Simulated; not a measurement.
# ScSi with a Sc vacancy: unfolded bands

How much of the parent's band structure survives the defect in ScSi with a Sc vacancy?

Program: an electronic-structure code. Level of theory: DFT, PBEsol, plane-wave PAW, default files, scalar-relativistic. Results are calculated unless marked as measured.

This is a report of a sequence of runs, with most program output left out.

## (1) The host crystal

Symmetry: Cmcm, No. 63, orthorhombic system. The conventional cell has a = 3.994 Å, b = 9.907 Å, c = 3.667 Å, α = 90.00°, β = 90.00°, γ = 90.00°. Nearest to Sc lie 7 Si at 2.77 to 2.95 Å. Nearest to Si lie 2 Si at 2.43 Å and 7 Sc at 2.77 to 2.95 Å. Farther neighbours are not listed.

## (2) The host crystal

The perfect host is the reference for the supercell.

Contents of input.yaml:

```yaml
crystal:
  lattice:
    - [1.9969585645, -4.9534918553, 0.0]
    - [1.9969585645, 4.9534918553, 0.0]
    - [0.0, 0.0, 3.66744889]
  atoms:
    - { symbol: Sc, position: [0.86079297, 0.13920703, 0.25] }
    - { symbol: Sc, position: [0.13920703, 0.86079297, 0.75] }
    - { symbol: Si, position: [0.58056394, 0.41943606, 0.25] }
    - { symbol: Si, position: [0.41943606, 0.58056394, 0.75] }
kpoints:
  mp_grid: { grid: [6, 6, 6] }
scf:
  occupations: { method: fermi_dirac, width: 0.05 }
  n_extra_bands: 4
hamiltonian:
  xc: pbesol
  pseudopotentials: { kind: paw }
output:
  forces: true
  stress: true
```

Started as:

```console
> dft run input.yaml --threads 4 --pin off --max-ram 12288MiB --backend cpu --events-out ev --progress --plain --runs-dir out
```

The job ended after 1.4 s (4 threads of Intel Xeon Platinum 8259CL at 2.50GHz (Skylake/Cascade Lake), shared host; peak memory 0.44 GiB; 4.3 s of CPU time).

Numbers from this step:

```yaml
free_energy: -5469.3356 eV
energy_at_zero_smearing: -5469.3220 eV
smearing_term_ts: 0.02712 eV
fermi_energy: 10.27 eV
symmetry_operations: 8
pressure: -2.777 GPa
```

At -2.8 GPa the cell is away from the equilibrium volume of this level: left free, it would shrink.

## (3) Relaxing the atoms

System of this step: Sc7Si8. The cell holds 15 atoms: 7 Sc and 8 Si. Its edges and angles: a = 6.479 Å, b = 6.479 Å, c = 7.774 Å, α = 75.5°, β = 75.5°, γ = 69.0°. It derives from ScSi. How the cell was made: vacancy; removed: Sc. Nearest the centre at fractional (0.771, 0.521, 0.430): Si8 at 2.77 Å, Si10 at 2.77 Å, Si9 at 2.77 Å, Si11 at 2.77 Å, Si14 at 2.78 Å, Si15 at 2.95 Å, Si12 at 2.95 Å, Sc2 at 3.31 Å.

Atoms near a foreign or missing neighbour move off the ideal sites, so they are relaxed first.

Contents of input.yaml:

```yaml
crystal:
  lattice:
    - [-1.9969585645, 4.9534918553, -3.66744889]
    - [-1.9969585645, 4.9534918553, 3.66744889]
    - [5.9908756935, 4.9534918553, 0.0]
  atoms:
    - { symbol: Sc, position: [0.9794052725, 0.2294052725, 0.069603515] }
    - { symbol: Sc, position: [0.2294052725, 0.4794052725, 0.569603515] }
    - { symbol: Sc, position: [0.4794052725, 0.7294052725, 0.069603515] }
    - { symbol: Sc, position: [0.7294052725, 0.9794052725, 0.569603515] }
    - { symbol: Sc, position: [0.2705947275, 0.0205947275, 0.430396485] }
    - { symbol: Sc, position: [0.5205947275, 0.2705947275, 0.930396485] }
    - { symbol: Sc, position: [0.0205947275, 0.7705947275, 0.930396485] }
    - { symbol: Si, position: [0.189577045, 0.439577045, 0.20971803] }
    - { symbol: Si, position: [0.439577045, 0.689577045, 0.70971803] }
    - { symbol: Si, position: [0.689577045, 0.939577045, 0.20971803] }
    - { symbol: Si, position: [0.939577045, 0.189577045, 0.70971803] }
    - { symbol: Si, position: [0.060422955, 0.810422955, 0.29028197] }
    - { symbol: Si, position: [0.310422955, 0.060422955, 0.79028197] }
    - { symbol: Si, position: [0.560422955, 0.310422955, 0.29028197] }
    - { symbol: Si, position: [0.810422955, 0.560422955, 0.79028197] }
kpoints:
  mp_grid: { grid: [6, 6, 4] }
scf:
  occupations: { method: fermi_dirac, width: 0.05 }
  n_extra_bands: 17
hamiltonian:
  xc: pbesol
  pseudopotentials: { kind: paw }
output:
  forces: true
relax:
  f_tol: 0.04
  max_steps: 40
```

Elapsed: 58 s, on 4 threads; peak memory 1.2 GiB.

This run has no spin polarisation although its electron count is odd.

Relaxation path:

| step | energy less that of the first step (eV) | largest force component (eV/Å) |
| --- | --- | --- |
| 1 | 0.0000 | 0.2566 |
| 2 | -0.0280 | 0.2757 |
| 3 | -0.0509 | 0.0472 |
| 4 | -0.0518 | 0.0126 |

Forces are held to the 2 operations that the run works with; a distortion that breaks them can't arise in this run.

The atoms that moved most (Å):

| atom | dx | dy | dz | length |
| --- | --- | --- | --- | --- |
| Si11 | -0.046 | 0.019 | 0.034 | 0.060 |
| Si9 | -0.046 | 0.019 | -0.034 | 0.060 |
| Si10 | 0.039 | 0.009 | -0.025 | 0.047 |
| Si8 | 0.039 | 0.009 | 0.025 | 0.047 |
| Si14 | -0.008 | -0.045 | 0.000 | 0.046 |
| Sc7 | -0.043 | 0.010 | 0.000 | 0.044 |
| Sc6 | 0.028 | -0.001 | 0.000 | 0.028 |
| Sc2 | -0.002 | -0.026 | 0.003 | 0.026 |

Numbers from this step:

```
free energy             : -19762.3835 eV
energy at zero smearing : -19762.3433 eV
smearing term TS        : 0.08029 eV
Fermi energy            : 9.186 eV
symmetry operations     : 2
```

The relaxation ends 3.5 meV an atom lower, with a largest force component of 0.013 eV/Å.

## (4) Unfolding onto the small cell

The supercell folds the bands of 4 small cells together. Projecting each state on the small cell's wave vectors undoes that and gives the initial-state part of what angle-resolved photoemission maps, without matrix elements.

Contents of input.yaml:

```yaml
crystal:
  lattice:
    - [-1.9969585645, 4.9534918553, -3.66744889]
    - [-1.9969585645, 4.9534918553, 3.66744889]
    - [5.9908756935, 4.9534918553, 0.0]
  atoms:
    - { symbol: Sc, position: [0.9791833251, 0.228959001, 0.0703972488] }
    - { symbol: Sc, position: [0.2271876912, 0.4780104983, 0.5679905453] }
    - { symbol: Sc, position: [0.478959001, 0.7291833251, 0.0703972488] }
    - { symbol: Sc, position: [0.7280104983, 0.9771876912, 0.5679905453] }
    - { symbol: Sc, position: [0.270295693, 0.020295693, 0.4308449638] }
    - { symbol: Sc, position: [0.5187768646, 0.2687768646, 0.9338765429] }
    - { symbol: Sc, position: [0.0240402878, 0.7740402878, 0.9254943455] }
    - { symbol: Si, position: [0.1844653399, 0.4412005034, 0.2150266482] }
    - { symbol: Si, position: [0.4485654655, 0.6891861837, 0.704933304] }
    - { symbol: Si, position: [0.6912005034, 0.9344653399, 0.2150266482] }
    - { symbol: Si, position: [0.9391861837, 0.1985654655, 0.704933304] }
    - { symbol: Si, position: [0.0618307933, 0.8118307933, 0.2896936381] }
    - { symbol: Si, position: [0.3090612139, 0.0590612139, 0.7928476309] }
    - { symbol: Si, position: [0.5575066682, 0.3075066682, 0.2870590444] }
    - { symbol: Si, position: [0.8111357438, 0.5611357438, 0.7930918569] }
kpoints:
  mp_grid: { grid: [6, 6, 4] }
scf:
  occupations: { method: fermi_dirac, width: 0.05 }
  n_extra_bands: 17
hamiltonian:
  xc: pbesol
  pseudopotentials: { kind: paw }
output:
  forces: true
  stress: true
  dos:
    projected: true
    de: 0.05
    e_range: [-30, 12]
    method: { smearing: { sigma: 0.1, scheme: gaussian } }
  eigenstates:
    kpoints:
      - [0.0, 0.0, 0.0]
      - [0.08333333, 0.08333333, 0.08333333]
      - [0.16666667, 0.16666667, 0.16666667]
      - [0.25, 0.25, 0.25]
      - [0.33333333, 0.33333333, 0.33333333]
      - [0.41666667, 0.41666667, 0.41666667]
      # [... 34 more points ...]
      - [-0.03489483, -0.03489483, -0.3953155]
      - [0.0, 0.0, 0.5]
    e_range: [-9.0, 4.0]
    unfold: { supercell_matrix: [[-1, 0, -1], [-1, 0, 1], [1, 2, 0]] }
```

Elapsed: 48 s, on 4 threads; peak memory 1.5 GiB; 3.1 min of CPU time.

This step gave:

* pressure: -2.999 GPa
* zero of energy: Fermi level
* share of occupied states in no projected shell: 0.0089 of the occupied states in the window
* DOS at the Fermi level: 9.911 states/eV/cell

A(k,E), total over k along the path and E. Zero: Fermi level.

Ten even steps from '_' (0.02 eV⁻¹) to '@' (3.46 eV⁻¹), each cell a mean:
```
==++++++****==++##****++==++++++++++--::::::--======....::++
****##%%%%@@%%##**++++++====**==----............::--==::--==
--======--==##**++****++**==----::..____________....--++====
==--::::::::--++======++++++====--..____________....::****--
--------::----::......::::--==****--..____....::--==++--==++
..::::--====--....____......::--====--::::--====----......::
==========--::--........::----....==++****++::......____::--
====++****====++====::--++==--....::++++++--....____..::====
====****++======****##%%++======----======++--::..::--++::..
::----....::....::----::..::::------------++####****++::____
::::______....____________::::==--....==++++**##**==::..____
..__________::__________..::....--..--........::==++++--....
____________....______..::______..::..____________..::++**++
______________::::..::--________________________________..::
________________::==++--..__________________________________
::..____________----....::--::::::__________________________
..::..______..::..________........::________________________
____::::....::..__________________..________________________
______::::::________________________::______________________
____________________________________....__..::--==++====--::
______________________________________==++****==------==++++
______________________________________::::....______________
```
Columns: k along the path (Å⁻¹) from 0 to 4.64 (not evenly spaced); rows upwards: E (eV) from -8.7 to 2.45.

Peaks of A(k,E) at the labelled points: for each region the eleven nearest the zero at most, each over 6 % of that point's highest, less those above the energy where the solved bands run out; weight and spread sum the levels within three half widths or 0.3 eV, so near peaks share levels. Peaks of the spectral function, the first 40 of 49 rows:

| point | weight on | E (eV) | A (1/eV) | weight near the peak | rms spread of levels (eV) |
| --- | --- | --- | --- | --- | --- |
| Γ | total | -5.6 | 1.511 | 0.986 | 0.052 |
| Γ | total | -2.98 | 1.253 | 1.019 | 0.249 |
| Γ | total | -2.64 | 0.891 | 1.15 | 0.346 |
| Γ | total | -1.9 | 1.811 | 1.987 | 0.318 |
| Γ | total | -1.32 | 1.993 | 2.695 | 0.424 |
| Γ | total | -0.84 | 1.78 | 1.838 | 0.246 |
| Γ | total | 0.32 | 1.742 | 1.711 | 0.238 |
| Γ | total | 1.88 | 2.651 | 2.95 | 0.307 |
| Y | total | -6.86 | 1.553 | 0.966 | 0 |
| Y | total | -1.56 | 3.409 | 2.927 | 0.239 |
| Y | total | -0.8 | 2.015 | 1.486 | 0.246 |
| Y | total | -0.1 | 1.801 | 1.11 | 0.137 |
| Y | total | 1.62 | 3.158 | 3.322 | 0.301 |
| Y | total | 2.22 | 2.197 | 3.27 | 0.349 |
| C_0 | total | -5.52 | 1.646 | 0.968 | 0 |
| C_0 | total | -4.68 | 1.656 | 0.968 | 0 |
| C_0 | total | -1.68 | 2.606 | 2.885 | 0.251 |
| C_0 | total | 0.92 | 2.645 | 2.185 | 0.237 |
| C_0 | total | 1.62 | 2.299 | 2.788 | 0.33 |
| C_0 | total | 2.1 | 2.879 | 3.807 | 0.368 |
| SIGMA_0 | total | -5.52 | 1.646 | 0.968 | 0 |
| SIGMA_0 | total | -4.68 | 1.656 | 0.968 | 0 |
| SIGMA_0 | total | -1.68 | 2.606 | 2.885 | 0.251 |
| SIGMA_0 | total | 0.92 | 2.645 | 2.185 | 0.237 |
| SIGMA_0 | total | 1.62 | 2.299 | 2.788 | 0.33 |
| SIGMA_0 | total | 2.1 | 2.879 | 3.807 | 0.368 |
| Z | total | -8.16 | 3.128 | 1.983 | 0.041 |
| Z | total | -2.78 | 2.491 | 1.947 | 0.128 |
| Z | total | -1.66 | 1.912 | 1.995 | 0.274 |
| Z | total | -0.9 | 3.275 | 2.662 | 0.185 |
| Z | total | 1.34 | 0.269 | 0.199 | 0.372 |
| Z | total | 2.36 | 0.953 | 1.542 | 0.339 |
| A_0 | total | -7.68 | 3.075 | 1.987 | 0.043 |
| A_0 | total | -3.24 | 2.741 | 1.928 | 0.106 |
| A_0 | total | -2.38 | 2.969 | 1.933 | 0.102 |
| A_0 | total | 0.04 | 2.427 | 1.755 | 0.158 |
| A_0 | total | 1.98 | 2.126 | 1.662 | 0.193 |
| E_0 | total | -7.68 | 3.075 | 1.987 | 0.043 |
| E_0 | total | -3.24 | 2.741 | 1.928 | 0.106 |
| E_0 | total | -2.38 | 2.969 | 1.933 | 0.102 |

The DOS has structure finer than the step of the table below, so its rows give means over 1 eV, whole bins alone (the curve runs from -29.7 to 2.23 eV). Peaks (eV: height): total -27.8: 150; Si 3p -6.4: 1.54, -3.2: 6.12, -2.2: 9.52, -1.9: 9.76; Sc 3d 0.1: 7.70; Si 3s -9.9: 3.58, -7.1: 2.49, -6.4: 3.76, -5.6: 2.42; Sc 4s -10.3: 0.858, -6.3: 0.560, -4.1: 0.760, -2.2: 0.512.

* holds the states left over by the projection beside any projected weight of its own. Table of DOS by E, zero at the Fermi level; means over each step; values in states/eV/cell:

| E (eV) | total | Si 3p | Sc 3d | Si 3s | Sc 4s | Sc 4p* | Sc 3p |
| --- | --- | --- | --- | --- | --- | --- | --- |
| -29 | 0 | 0 | 0 | 0 | 0 | 0 | 0 |
| -28 | 41.5 | 0.369 | 0.0401 | 0.0648 | 0.0457 | 0 | 41.0 |
| -27 | 0.459 | 0.00205 | 3.5e-4 | 2.3e-4 | 2.9e-4 | 0 | 0.456 |
| -26 | 0 | 0 | 0 | 0 | 0 | 0 | 0 |
| -25 | 0 | 0 | 0 | 0 | 0 | 0 | 0 |
| -24 | 0 | 0 | 0 | 0 | 0 | 0 | 0 |
| -23 | 0 | 0 | 0 | 0 | 0 | 0 | 0 |
| -22 | 0 | 0 | 0 | 0 | 0 | 0 | 0 |
| -21 | 0 | 0 | 0 | 0 | 0 | 0 | 0 |
| -20 | 0 | 0 | 0 | 0 | 0 | 0 | 0 |
| -19 | 0 | 0 | 0 | 0 | 0 | 0 | 0 |
| -18 | 0 | 0 | 0 | 0 | 0 | 0 | 0 |
| -17 | 0 | 0 | 0 | 0 | 0 | 0 | 0 |
| -16 | 0 | 0 | 0 | 0 | 0 | 0 | 0 |
| -15 | 0 | 0 | 0 | 0 | 0 | 0 | 0 |
| -14 | 0 | 0 | 0 | 0 | 0 | 0 | 0 |
| -13 | 0 | 0 | 0 | 0 | 0 | 0 | 0 |
| -12 | 0 | 0 | 0 | 0 | 0 | 0 | 0 |
| -11 | 0.293 | 0.0232 | 0.00368 | 0.160 | 0.104 | 0.00202 | 0 |
| -10 | 3.86 | 0.529 | 0.180 | 2.46 | 0.642 | 0.0533 | 0 |
| -9 | 2.58 | 0.577 | 0.199 | 1.56 | 0.206 | 0.0380 | 0 |
| -8 | 1.92 | 0.496 | 0.219 | 1.12 | 0.0661 | 0.0275 | 0 |
| -7 | 1.78 | 0.467 | 0.208 | 0.963 | 0.115 | 0.0255 | 0 |
| -6 | 4.40 | 1.09 | 0.620 | 2.22 | 0.408 | 0.0605 | 0 |
| -5 | 1.75 | 0.729 | 0.239 | 0.568 | 0.188 | 0.0224 | 0 |
| -4 | 5.11 | 3.45 | 0.621 | 0.325 | 0.625 | 0.0943 | 0 |
| -3 | 7.32 | 4.95 | 1.35 | 0.404 | 0.458 | 0.157 | 0 |
| -2 | 12.4 | 7.92 | 3.43 | 0.393 | 0.373 | 0.321 | 0 |
| -1 | 7.31 | 2.90 | 3.88 | 0.156 | 0.115 | 0.258 | 0 |
| 0 | 8.78 | 1.65 | 6.37 | 0.101 | 0.174 | 0.486 | 0 |
| 1 | 8.74 | 1.05 | 6.91 | 0.123 | 0.137 | 0.518 | 0 |

Simulated valence spectra by photon energy, shown to 13 eV, since a deeper line would dwarf them at some energies; the 100 % can be that line's tail at the edge; this run's widths, added to any smearing of the DOS itself: Gaussian 0.6 eV, Lorentzian 0.1 eV. The intensity by binding energy, zero at the Fermi level; values in % of the maximum within 13 eV:

| binding energy (eV) | 21.2 eV | 150 eV | 1486.7 eV | 2984.3 eV | 8047.8 eV |
| --- | --- | --- | --- | --- | --- |
| -1.0 | 1.39 | 1.41 | 0.704 | 0.439 | 0.306 |
| -0.5 | 7.47 | 6.93 | 2.42 | 1.32 | 0.844 |
| 0.0 | 59.1 | 53.7 | 16.7 | 8.59 | 5.20 |
| 0.5 | 99.4 | 92.0 | 30.4 | 16.0 | 9.78 |
| 1.0 | 75.8 | 76.4 | 31.6 | 17.4 | 10.7 |
| 1.5 | 75.7 | 88.2 | 48.0 | 28.0 | 17.5 |
| 2.0 | 75.7 | 98.4 | 65.1 | 40.7 | 27.6 |
| 2.5 | 49.1 | 69.2 | 54.8 | 37.2 | 27.9 |
| 3.0 | 34.5 | 53.1 | 48.7 | 34.8 | 27.6 |
| 3.5 | 26.0 | 43.2 | 44.9 | 33.6 | 28.0 |
| 4.0 | 17.4 | 31.9 | 38.3 | 30.2 | 26.7 |
| 4.5 | 9.40 | 17.9 | 24.5 | 20.2 | 18.6 |
| 5.0 | 6.38 | 11.7 | 24.9 | 23.1 | 22.2 |
| 5.5 | 14.0 | 25.2 | 65.7 | 63.2 | 61.7 |
| 6.0 | 14.8 | 28.1 | 79.4 | 77.1 | 75.9 |
| 6.5 | 10.7 | 22.0 | 66.1 | 64.5 | 63.5 |
| 7.0 | 7.55 | 15.5 | 46.1 | 44.7 | 43.6 |
| 7.5 | 5.82 | 12.2 | 36.9 | 35.7 | 34.6 |
| 8.0 | 6.15 | 13.7 | 43.1 | 41.8 | 40.7 |
| 8.5 | 6.20 | 14.5 | 47.9 | 46.7 | 45.7 |
| 9.0 | 6.64 | 16.8 | 58.9 | 57.9 | 57.0 |
| 9.5 | 8.03 | 22.2 | 85.0 | 84.3 | 83.7 |
| 10.0 | 7.59 | 23.0 | 95.8 | 96.2 | 96.6 |
| 10.5 | 3.15 | 10.6 | 47.2 | 48.0 | 49.0 |
| 11.0 | 0.554 | 1.86 | 8.16 | 8.25 | 8.41 |
| 11.5 | - | 0.454 | 1.62 | 1.54 | 1.48 |
| 12.0 | - | 0.299 | 0.968 | 0.878 | 0.799 |
| 12.5 | - | 0.240 | 0.738 | 0.642 | 0.557 |

Maxima picked by a test of local sharpness, so broad peaks and shoulders can be missing; peaks within 0.45 eV of a curve's cut are left out. Valence peaks, by row:

| photon energy (eV) | binding energy (eV) | height (% of the maximum within 13 eV) | main shell | its share (%) |
| --- | --- | --- | --- | --- |
| 21.2 | 9.75 | 8.522 | Sc 3d | 52.54 |
| 21.2 | 5.75 | 15.58 | Sc 3d | 76.96 |
| 21.2 | 1.75 | 79.68 | Sc 3d | 89.73 |
| 21.2 | 0.45 | 100 | Sc 3d | 97.63 |
| 150 | 27.8 | 1312 | Sc 3p | 99.7 |
| 150 | 9.8 | 24.7 | Si 3s | 68.3 |
| 150 | 5.8 | 28.36 | Si 3s | 43.88 |
| 150 | 1.9 | 100 | Sc 3d | 57.82 |
| 150 | 0.5 | 92.3 | Sc 3d | 87.67 |
| 1487 | 27.8 | 4434 | Sc 3p | 99.86 |
| 1487 | 9.85 | 100 | Si 3s | 89.09 |
| 1487 | 7.95 | 43.22 | Si 3s | 89.94 |
| 1487 | 6.15 | 80.66 | Si 3s | 85.53 |
| 1487 | 3.15 | 49.21 | Si 3p | 48.71 |
| 1487 | 2.05 | 65.65 | Si 3p | 55.91 |
| 2984 | 27.8 | 2885 | Sc 3p | 99.83 |
| 2984 | 9.85 | 100 | Si 3s | 89.69 |
| 2984 | 6.15 | 78.57 | Si 3s | 88.39 |
| 2984 | 3.2 | 35.65 | Si 3s | 41.69 |
| 2984 | 2.15 | 41.89 | Si 3p | 42.82 |
| 8048 | 27.8 | 1392 | Sc 3p | 99.69 |
| 8048 | 9.85 | 100 | Si 3s | 88.67 |
| 8048 | 6.15 | 77.38 | Si 3s | 88.73 |
| 8048 | 3.25 | 28.83 | Si 3s | 50.94 |
| 8048 | 2.25 | 29.75 | Si 3s | 49.31 |

The intensity has structure finer than the step of the table below, so its rows give means over 2 eV, whole bins alone (the curve runs from -29.7 to 1.43 eV). Peaks (eV: height): Sc L-alpha -0.5: 99.9; Si K-beta -2.1: 99.8; Si K-beta, E along x -1.9: 145; Si K-beta, E along y -2.2: 98.5; Si K-beta, E along z -7.9: 19.8, -3.2: 70.8.

Shapes are the site's partial DOS without matrix elements, which overweights lines from ligand s bands. Table of intensity by emission energy less the core level's binding energy, zero at the Fermi level; means over each step; values in % of the unpolarised maximum:

| emission energy less the core level's binding energy (eV) | Sc L-alpha | Si K-beta | Si K-beta, E along x | Si K-beta, E along y | Si K-beta, E along z | Si L2,3 |
| --- | --- | --- | --- | --- | --- | --- |
| -28 | 0.406 | 2.40 | 2.91 | 2.22 | 2.08 | 1.13 |
| -26 | 0.0297 | 0.263 | 0.306 | 0.248 | 0.234 | 0.00531 |
| -24 | 0.0210 | 0.0995 | 0.106 | 0.0987 | 0.0934 | 0.00347 |
| -22 | 0.0242 | 0.0965 | 0.0977 | 0.0980 | 0.0935 | 0.00422 |
| -20 | 0.0298 | 0.113 | 0.111 | 0.116 | 0.113 | 0.00568 |
| -18 | 0.0384 | 0.145 | 0.136 | 0.151 | 0.148 | 0.00830 |
| -16 | 0.0524 | 0.201 | 0.177 | 0.211 | 0.213 | 0.0136 |
| -14 | 0.0784 | 0.312 | 0.247 | 0.339 | 0.349 | 0.0275 |
| -12 | 0.162 | 0.720 | 0.392 | 0.928 | 0.840 | 0.266 |
| -10 | 3.05 | 6.40 | 1.15 | 8.55 | 9.49 | 60.5 |
| -8 | 4.62 | 8.49 | 1.64 | 4.70 | 19.1 | 40.5 |
| -6 | 9.26 | 14.4 | 6.97 | 22.4 | 13.9 | 55.1 |
| -4 | 15.0 | 47.1 | 49.2 | 47.7 | 44.5 | 11.3 |
| -2 | 58.7 | 80.9 | 111 | 78.4 | 53.0 | 11.5 |
| 0 | 51.9 | 19.2 | 25.0 | 15.2 | 16.4 | 2.15 |

Table of broadened DOS, unweighted empty DOS by E, zero at the Fermi level; read off at these points:

| E (eV) | broadened DOS, unweighted empty DOS (states/eV/cell) |
| --- | --- |
| -0.93 | 0.00190 |
| -0.82 | 0.00764 |
| -0.72 | 0.0267 |
| -0.62 | 0.0816 |
| -0.53 | 0.217 |
| -0.42 | 0.507 |
| -0.33 | 1.04 |
| -0.23 | 1.87 |
| -0.12 | 3.01 |
| -0.03 | 4.32 |
| 0.07 | 5.64 |
| 0.17 | 6.75 |
| 0.28 | 7.57 |
| 0.38 | 8.07 |
| 0.47 | 8.33 |
| 0.57 | 8.42 |
| 0.68 | 8.44 |
| 0.78 | 8.43 |
| 0.88 | 8.45 |
| 0.97 | 8.53 |
| 1.07 | 8.70 |
| 1.18 | 8.98 |
| 1.27 | 9.36 |
| 1.38 | 9.83 |
| 1.48 | 10.3 |
| 1.57 | 10.9 |
| 1.68 | 11.5 |

Recipe: projected DOS times atomic cross section and asymmetry factor (unpolarised light, 90° from the beam), occupied states only, Fermi edge at 300 K, a Lorentzian width of 0.1 eV growing by 0 eV per eV of binding energy, and a resolution of 0.6 eV. Curves are cut 10 eV under the photon energy, above any shell that the free atom's threshold puts out of reach, or at the lower edge of the window: 11.2 eV at 21.2 eV, 29.7 eV at 150 eV, 29.7 eV at 1486.7 eV, 29.7 eV at 2984.3 eV and 29.7 eV at 8047.8 eV. A star in tables and legends marks shells that hold the states left over by the projection (0.9 % of the filled ones), a stand-in for orbitals that the files don't project on. Matrix elements of the solid and inelastic losses aren't modelled, nor non-dipole terms, which matter above 3 keV.

(Continued in part 2 of 2.)

[Logs are printed without paths, hosts, clocks, repeated set-up lines and the standing remarks that a program may print on its own settings, such as how far it seeks lower states.]

[Hosts, paths, dates, database ids (printed as entryN), source tags and the programs' standing remarks are cut or masked in the printed files.]

[Maps of the electrostatic potential energy from the program leave out the sawtooth potential of an applied field or a dipole correction, so their vacuum need not be flat; work functions include it.]
